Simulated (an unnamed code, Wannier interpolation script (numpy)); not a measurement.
# MnS: Hall response at cheaper and tighter settings, part 2 of 2

Aim: repeat the whole chain for MnS with tighter settings, and see what each step buys.

unnamed code; PBEsol with U = 4 eV on Mn, plane waves, spinors with spin–orbit coupling; Wannier interpolation.

So far. Step 5 (Self-consistent run, the unnamed code): The run ends ferromagnetic, in the typed pattern. Step 5 (Self-consistent run, the unnamed code): Against the run before, the free energy moves by -280 meV an atom.

## 7. Interpolation on dense meshes

Level of this step: Wannier interpolation of PBEsol+U plane-wave DFT on spinors with spin-orbit coupling, norm-conserving fully relativistic potentials; rigid bands, intrinsic parts; majority spin along the axis (Wannier interpolation script (numpy)).

The script again builds its own model from the overlaps and sums it.

The input, berry.in:

```
seed = w
model = projections
fermi_energy = 7.68617
temperature = 300
threads = 2
moments = 0.000 4.242 0.000  0.000 0.188 -0.000
meshes = 20 20 20  44 44 44  64 64 64
reduce_mesh = true
outer_window = -6.47 16.00
frozen_window = -6.47 11.22
subspace_iterations = 15
spread_steps = 150
start = atomic
broadening = 0.1
plane = -0.5 -0.5 -0.0  1 0 0  0 1 0
plane_points = 61
tight_binding_limit = true
bands_file = bands.tsv
path = 0 0 0  -0.5 -0.5 0  -0.375 -0.375 0.25  -0.375 -0 0.375  0 0 0  0 0 0.5
check_window = 2.08
```

Started as:

```bash
$ python berry.py berry.in
```

Numbers of over 12 decimals in the logs are rounded to 6 here.

Output:

```text
Wannier interpolation of Berry-phase quantities

 bands 36, functions 20, k-points 64 (4 4 4), neighbours 8
 states in the outer window: 22 to 27; frozen: 17 to 19
 subspace: Omega_I = 23.7795 A^2 after 15 iterations; least singular value of the projections 2.53e-12; spread descent 150 steps; share on the trial orbitals 0.9537
 total spread 36.1439 A^2
   n      centre (A)                     spread (A^2)
   1    0.0014    0.0422   -0.0093     6.1939
   2    0.0012    0.0418   -0.0096     6.1948
   3    0.0000    0.0000    0.0001     0.8697
   4    0.0000    0.0000    0.0000     0.8695
   5    0.0001    0.0004   -0.0002     0.9539
   6    0.0000    0.0004   -0.0002     0.9539
[...]
sums are averaged over 8 operations of the point group (4 with time reversal)

 bands on the path within 2.08 eV of the Fermi level: miss against the run's own, r.m.s. 106.6 meV, largest 554 meV (409 levels)
 model ready after 4 s

 anomalous Hall conductivity at the Fermi level (S/cm)
   mesh            T = 0: yz          zx          xy    |  T: yz          zx          xy       seconds   points summed
   20   20   20          0.0         0.0         0.0  |         0.0         0.0         0.0       3.3      8000
   44   44   44          0.0        -1.8         0.0  |         0.0        -1.8         0.0       5.3     12864
   64   64   64          0.0        -1.6         0.0  |         0.0        -1.6         0.0      15.0     37696
 mesh 20 20 20: spin Hall z:xy x:yz y:zx      -2.5      -2.4      13.2; orbital    -134.0    -140.1    -141.4; Nernst   0.000   0.000   0.000
 mesh 44 44 44: spin Hall z:xy x:yz y:zx      -2.5      -2.4      13.1; orbital    -132.6    -140.0    -140.6; Nernst   0.000   0.000   0.000
 mesh 64 64 64: spin Hall z:xy x:yz y:zx      -2.5      -2.4      13.1; orbital    -132.6    -139.9    -140.6; Nernst   0.000   0.000   0.000
 without the off-diagonal position elements, mesh 44 44 44, at T:         0.0         1.1         0.0
 largest part removed by the averaging on the shifted mesh 20 20 20 (noise of model and mesh): ahc 0, shc 1, ohc 5

 at the Fermi level, T = 300 K: states below 13.000, density of states 0.000 /eV a cell
[...]
plasma energies xx yy zz (eV):    0.000    0.000    0.000
 spin moment of the model (muB):    0.000    4.943    0.000
 orbital moment about the atoms (muB):   0.0000   0.0048   0.0000
 spin Hall conductivity ((hbar/e) S/cm); rows current, columns field
   x         0.0        0.0        0.0
             0.0        0.0       -2.4
             0.0        2.5        0.0
   y         0.0        0.0      -13.1
             0.0        0.0        0.0
            13.1        0.0        0.0
   z         0.0       -2.5        0.0
             2.4        0.0        0.0
             0.0        0.0        0.0
 orbital (atom-centred) Hall conductivity ((hbar/e) S/cm); rows current, columns field
   x         0.0        0.0        0.0
             0.0        0.0     -139.9
             0.0      132.6        0.0
   y         0.0        0.0      140.6
             0.0        0.0        0.0
          -140.6        0.0        0.0
   z         0.0     -132.6        0.0
           139.9        0.0        0.0
             0.0        0.0        0.0
[...]
curvature map on 61 x 61 points: largest |Omega| x y z (A^2)        1.4        1.5        0.5

 done after 32 s
```

It took 33 s on 2 threads of Arm Neoverse V1, shared host; peak memory 0.14 GiB.

The model misses the run's bands near the Fermi energy by more than 50 meV r.m.s. or 400 meV, so its sums are not taken as properties.

Read from the output:

```
least singular value of the projections            : 2.53e-12
miss along the path near the Fermi energy, r.m.s.  : 0.1066 eV
miss along the path near the Fermi energy, largest : 0.5538 eV
```

## 8. SCF on spinors, the unnamed code

The chain is run anew with the cutoff, the self-consistent mesh, the Wannier mesh and the top of the frozen window raised together, so their effects aren't told apart.

Starting order: parallel moments, majority spin along (0.00, 1.00, 0.00).

The input, input.yaml:

```yaml
crystal:
  lattice:
    - [0.0, 2.8, 2.8]
    - [2.8, 0.0, 2.8]
    - [2.8, 2.8, 0.0]
  atoms:
    - { symbol: Mn, position: [0.0, 0.0, 0.0], spin: 4.5, spin_axis: [0.0, 1.0, 0.0] }
    - { symbol: S, position: [0.25, 0.25, 0.25] }
kpoints:
  mp_grid: { grid: [8, 8, 8] }
  band_path:
    path:
      - [0.0, 0.0, 0.0]
      - [-0.5, -0.5, 0.0]
      - [-0.375, -0.375, 0.25]
      - [-0.375, 0.0, 0.375]
      - [0.0, 0.0, 0.0]
      - [0.0, 0.0, 0.5]
    npoints: 15
scf:
  occupations: { method: fermi_dirac, width: 0.05 }
  n_extra_bands: 9
  max_iter: 120
hamiltonian:
  xc: pbesol
  pseudopotentials: { kind: nc_fr }
  hubbard: { sites: [{ species: Mn, l: d, u_eff: 4.0 }] }
magnetization:
  noncollinear: true
  spin_orbit: true
basis:
  ecutwfc: 1310.0
output:
  write_bands: true
  eigenvalues: true
checkpoint:
  write: ck
```

Started as:

```bash
$ dft run input.yaml --threads 2 --pin off --max-ram 5120MiB --backend cpu --events-out ev --progress --plain --runs-dir out
```

Output:

```text
[...]
Crystal: 2 atoms, lattice volume = 43.904 Å³
Basis set: ecut = 1310 eV, 4693 PW (Γ)
Bands: 30, of which v1, the nominal top of the filled ones, is band 21 counted from 1 (20 counted from 0)
Symmetry: 4 space group operations + 4 with time reversal
[...]
k-points: 87 of 512 (time reversal used)
Projection manifold: j_resolved (fully-relativistic pseudo-atomic orbitals)
[...]
k-point 0: bands = [... 17 lower, 4.6238, 7.0743, 7.0934, 7.1103, 8.2620, 9.2199, 9.9535, 9.9551, ... 5 higher]
  k-point 1: bands = [... 17 lower, 4.6111, 6.1079, 6.9239, 6.9450, 9.0666, 9.7637, 9.9016, 9.9145, ... 5 higher]
  k-point 2: bands = [... 17 lower, 4.5997, 4.6298, 6.5621, 6.5833, 9.8550, 9.8748, 9.9078, 10.3673, ... 5 higher]
  k-point 86: bands = [... 17 lower, 3.3071, 3.8062, 4.0379, 4.5863, 8.7233, 9.5298, 10.2794, 10.4117, ... 5 higher]
Occupation matrices written to <dir>
[key lines of the parts left out:]
SCF converged after 11 iterations
Magnetization: |M| = 4.9989 μB,  M = (-0.0000, +4.9989, +0.0000) μB
Free energy (F): -3259.696086 eV
Fermi energy:    7.707362 eV
```

Elapsed: 2.1 min, on 2 threads; peak memory 1.5 GiB.

This step gave:

* Fermi energy: 7.707 eV
* gap, the smaller of mesh and path: 1.152 eV
* magnetization: 4.999 μB

The run ends ferromagnetic, in the typed pattern.

Against the run before, the free energy moves by -48 meV an atom.

## 9. Overlaps and projections

The Wannier step is made anew for this run.

Trial orbitals: Mn 4s, Mn 3d, S 3s and S 3p (20 spinor functions). The windows are counted from 7.69 eV, midway between the highest filled and the lowest empty state of the run before: outer to 10.6 eV above it, frozen to 3.2 eV.

input.yaml, the sections that differ from step 8:

```yaml
kpoints:
  mp_grid: { grid: [8, 8, 8] }
checkpoint:
  read: ck
  post_process_only: true
output:
  wannier:
    kmesh: [5, 5, 5]
    projections:
      - { species: Mn, l: s, shell: 4 }
      - { species: Mn, l: d, shell: 3 }
      - { species: S, l: s, shell: 3 }
      - { species: S, l: p, shell: 3 }
    seedname: w
    disentanglement:
      window: [-6.47, 18.26]
      frozen_window: [-6.47, 10.88]
      conv_tol: 1.0e-07
      mix: 1.0
    minimise: true
    conv_tol: 1.0e-05
    max_iter: 1500
    write_tb: true
    ahc: { kmesh: [15, 15, 15], sigma_tolerance_s_per_cm: 50.0 }
# crystal, scf, hamiltonian, magnetization, basis: as in step 8
```

Output:

```text
[...]
Crystal: 2 atoms, lattice volume = 43.904 Å³
Basis set: ecut = 1310 eV, 4693 PW (Γ)
Bands: 30, of which v1, the nominal top of the filled ones, is band 21 counted from 1 (20 counted from 0)
Symmetry: 4 space group operations + 4 with time reversal
[...]
k-points: 87 of 512 (time reversal used)
Projection manifold: j_resolved (fully-relativistic pseudo-atomic orbitals)
[...]
--- Band table (eV; the first three rows and the last of 87) ---
  k-point 0: bands = [... 17 lower, 4.6238, 7.0743, 7.0934, 7.1103, 8.2620, 9.2199, 9.9535, 9.9551, ... 5 higher]
  k-point 1: bands = [... 17 lower, 4.6111, 6.1079, 6.9239, 6.9450, 9.0666, 9.7637, 9.9016, 9.9145, ... 5 higher]
  k-point 2: bands = [... 17 lower, 4.5997, 4.6298, 6.5621, 6.5833, 9.8550, 9.8748, 9.9078, 10.3673, ... 5 higher]
  k-point 86: bands = [... 17 lower, 3.3071, 3.8062, 4.0379, 4.5863, 8.7233, 9.5298, 10.2794, 10.4117, ... 5 higher]
[...]
[key lines of the parts left out:]
Magnetization: |M| = 4.9989 μB,  M = (-0.0000, +4.9989, +0.0000) μB
Free energy (F): -3259.696086 eV
Fermi energy:    7.707362 eV
```

Run time: 5.6 min. Hardware: 2 threads; peak memory 1.6 GiB.

Numbers from this step:

```
gauge-invariant spread                         : 24.80 Å²
total spread                                   : 29.96 Å²
line searches of the spread                    : 135
subspace iterations                            : 34
mean miss of frozen states between mesh points : 0.006066 eV
```

The run warns that some states missed the solver's threshold; the test on the path below shows whether that reached the model.

## 10. Sums over the zone

The script again builds its own model from the overlaps and sums it.

The input, berry.in:

```
seed = w
model = projections
fermi_energy = 7.68612
temperature = 300
threads = 2
moments = -0.000 4.242 0.000  -0.000 0.188 0.000
meshes = 20 20 20  45 45 45  65 65 65
reduce_mesh = true
outer_window = -6.47 18.03
frozen_window = -6.47 11.29
subspace_iterations = 15
spread_steps = 150
start = atomic
broadening = 0.1
plane = -0.0 -0.5 -0.5  0 1 0  0 0 1
plane_points = 61
tight_binding_limit = true
bands_file = bands.tsv
path = 0 0 0  -0.5 -0.5 0  -0.375 -0.375 0.25  -0.375 -0 0.375  0 0 0  0 0 0.5
check_window = 2.08
```

Started as:

```bash
$ python berry.py berry.in
```

Output:

```text
Wannier interpolation of Berry-phase quantities

 bands 38, functions 20, k-points 125 (5 5 5), neighbours 8
 states in the outer window: 27 to 29; frozen: 17 to 19
 subspace: Omega_I = 25.5530 A^2 after 15 iterations; least singular value of the projections 8.66e-02; spread descent 150 steps; share on the trial orbitals 0.9524
 total spread 39.9441 A^2
   n      centre (A)                     spread (A^2)
   1    0.0001    0.0006   -0.0002     7.0516
   2    0.0002   -0.0007   -0.0003     7.0515
   3    0.0000    0.0000    0.0000     0.9149
   4    0.0000    0.0000    0.0000     0.9149
   5    0.0002    0.0000    0.0000     1.0602
   6   -0.0002    0.0000    0.0000     1.0602
[...]
sums are averaged over 8 operations of the point group (4 with time reversal)

 bands on the path within 2.08 eV of the Fermi level: miss against the run's own, r.m.s. 84.1 meV, largest 687 meV (417 levels)
 model ready after 8 s

 anomalous Hall conductivity at the Fermi level (S/cm)
   mesh            T = 0: yz          zx          xy    |  T: yz          zx          xy       seconds   points summed
   20   20   20          0.0         0.0         0.0  |         0.0         0.0         0.0       3.4      8000
   45   45   45          0.0         0.4         0.0  |         0.0         0.4         0.0       6.0     14375
   65   65   65          0.0         0.3         0.0  |         0.0         0.3         0.0      16.2     40250
 mesh 20 20 20: spin Hall z:xy x:yz y:zx      -2.4      -2.4       0.2; orbital    -179.7    -176.4    -181.7; Nernst   0.000   0.000   0.000
 mesh 45 45 45: spin Hall z:xy x:yz y:zx      -2.4      -2.4       0.1; orbital    -179.7    -176.3    -180.9; Nernst   0.000   0.000   0.000
 mesh 65 65 65: spin Hall z:xy x:yz y:zx      -2.4      -2.4       0.1; orbital    -179.7    -176.3    -180.9; Nernst   0.000   0.000   0.000
 without the off-diagonal position elements, mesh 45 45 45, at T:         0.0         0.0         0.0
 largest part removed by the averaging on the shifted mesh 20 20 20 (noise of model and mesh): ahc 0, shc 0, ohc 0

 at the Fermi level, T = 300 K: states below 13.000, density of states 0.000 /eV a cell
[...]
plasma energies xx yy zz (eV):    0.048    0.033    0.048
 spin moment of the model (muB):    0.000    4.932    0.000
 orbital moment about the atoms (muB):   0.0000   0.0043   0.0000
 spin Hall conductivity ((hbar/e) S/cm); rows current, columns field
   x         0.0        0.0        0.0
             0.0        0.0       -2.4
             0.0        2.4        0.0
   y         0.0        0.0       -0.1
             0.0        0.0        0.0
             0.1        0.0        0.0
   z         0.0       -2.4        0.0
             2.4        0.0        0.0
             0.0        0.0        0.0
 orbital (atom-centred) Hall conductivity ((hbar/e) S/cm); rows current, columns field
   x         0.0        0.0        0.0
             0.0        0.0     -176.3
             0.0      179.7        0.0
   y         0.0        0.0      180.9
             0.0        0.0        0.0
          -180.9        0.0        0.0
   z         0.0     -179.7        0.0
           176.3        0.0        0.0
             0.0        0.0        0.0
[...]
curvature map on 61 x 61 points: largest |Omega| x y z (A^2)        1.8        3.2        3.1

 done after 39 s
```

The job ended after 40 s (2 threads; peak memory 0.21 GiB; 69 s of CPU time).

The model misses the run's bands near the Fermi energy by more than 50 meV r.m.s. or 400 meV, so its sums are not taken as properties.

This step gave:

```
least singular value of the projections            : 0.08655
miss along the path near the Fermi energy, r.m.s.  : 0.08414 eV
miss along the path near the Fermi energy, largest : 0.6867 eV
```

## 11. Outcome

```json
{
  "comparison": "none obtained"
}
```

**Reading.** Fewer than two runs gave values that stand (1040 eV, SCF 7×7×7, Wannier 4×4×4: the model missed its limits and 1310 eV, SCF 8×8×8, Wannier 5×5×5: the model missed its limits), so the series gives no comparison. In doubt for 910 eV, SCF 5×5×5, Wannier 4×4×4: the Hall value (a trial orbital is missing at some k-point) and the spin Hall value (a trial orbital is missing at some k-point).

[Logs and program files are shortened in this print: banners, set-up blocks, solver, clock and traceback lines can be left out without a mark of their own.]

[Logs are printed without paths, hosts, clocks, repeated set-up lines and the standing remarks that a program may print on its own settings, such as how far it seeks lower states.]

[Hosts, paths, dates, database ids (printed as entryN), source tags and the programs' standing remarks are cut or masked in the printed files.]

[Where a cell is said to come from a database of computed structures, the database is the Materials Project.]

[Lattice constants of own cells that a recipe calls measured were typed without a cited source.]
